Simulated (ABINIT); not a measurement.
PtSe2 (P-3m1), treated twice.

Symmetry: P-3m1, No. 164, trigonal system. Conventional cell: a = 3.717 Å, b = 3.717 Å, c = 5.820 Å, α = 90.00°, β = 90.00°, γ = 120.00°. Nearest to Pt lie 6 Se at 2.52 Å. Nearest to Se lie 3 Pt at 2.52 Å. Farther neighbours and most contacts between anions are not listed.

```
Pt Se
1.0
     3.71731    0.00000    0.00000
    -1.85865    3.21928    0.00000
     0.00000    0.00000    5.82007
Pt Se
1 2
Direct
  0.00000 0.00000 0.00000
  0.66667 0.33333 0.77461
  0.33333 0.66667 0.22539
```

The cell and positions are those that the Materials Project relaxed with its own functionals (PBE, PBE+U or r2SCAN), kept fixed. Spin-orbit coupling is left out unless a run names it.

The first (ABINIT, G0W0 on PBEsol, norm-conserving files, 3×3×2 mesh, 128 bands, screening to 106.1 eV, Godby-Needs plasmon pole) moved the gap on the mesh from 0.70 eV to 1.41 eV.

Question: What gap does the second give (ABINIT, evGW on PBEsol, norm-conserving files, 3×3×2 mesh, 128 bands, screening to 106.1 eV, Godby-Needs plasmon pole, carried to self-consistency)?

1.57 eV, that is +0.16 eV from the first. Updating W too weakens the screening and widens the gap further.

A denser mesh or path gives a starting gap of 0.55 eV: the GW mesh misses a band edge, so its gaps are not the fundamental one.

The 3×3×2 mesh is coarse for this cell, which bears on the long-range parts of exchange and screening.

Measured cost of this study's runs, whether or not they are used above (ABINIT, PBEsol, PtSe2, 3 atoms, cutoff 48 Ha), all on 4 MPI ranks of Arm Neoverse V1, shared host:

| run | k-mesh | bands | screening cutoff | frequencies | runs | wall time |
| --- | --- | --- | --- | --- | --- | --- |
| SCF | 6×6×4 | – | – | – | 1 | 1.9 min |
| states at fixed density | 3×3×2 | 140 | – | – | 1 | 82 s |
| screening | 3×3×2 | 128 | 3.9 Ha | plasmon pole | 1 | 47 s |
| G0W0 self-energy | 3×3×2 | 128 | 3.9 Ha | plasmon pole | 1 | 14 s |
| screening, one cycle | 3×3×2 | 128 | 3.9 Ha | plasmon pole | 4 | 25 to 26 s each |
| evGW self-energy, one cycle | 3×3×2 | 128 | 3.9 Ha | plasmon pole | 2 | 62 to 63 s each |

Each time is that of one step. Some steps read the files of earlier runs, which need not all be listed here.

[Paths, hosts, dates, memory and timing lines, banners, echoed tables and standing remarks are left out of the program output.]

[Logs are printed without paths, hosts, clocks, repeated set-up lines and the standing remarks that a program may print on its own settings, such as how far it seeks lower states.]

[Runs of the session that timed out or met a known fault of the program may be left out.]

[Hosts, paths, dates, database ids (printed as entryN), source tags and the programs' standing remarks are cut or masked in the printed files.]

[G0W0 gaps are taken among the corrected bands and points alone; a level outside them can change the order at an edge.]

[Where the unnamed code stands beside ABINIT at settings called matched, ABINIT's density can come from a denser mesh and the files from another edition; pairs whose starting gaps differed by over 0.03 eV were left out, so agreement reads better than it is.]
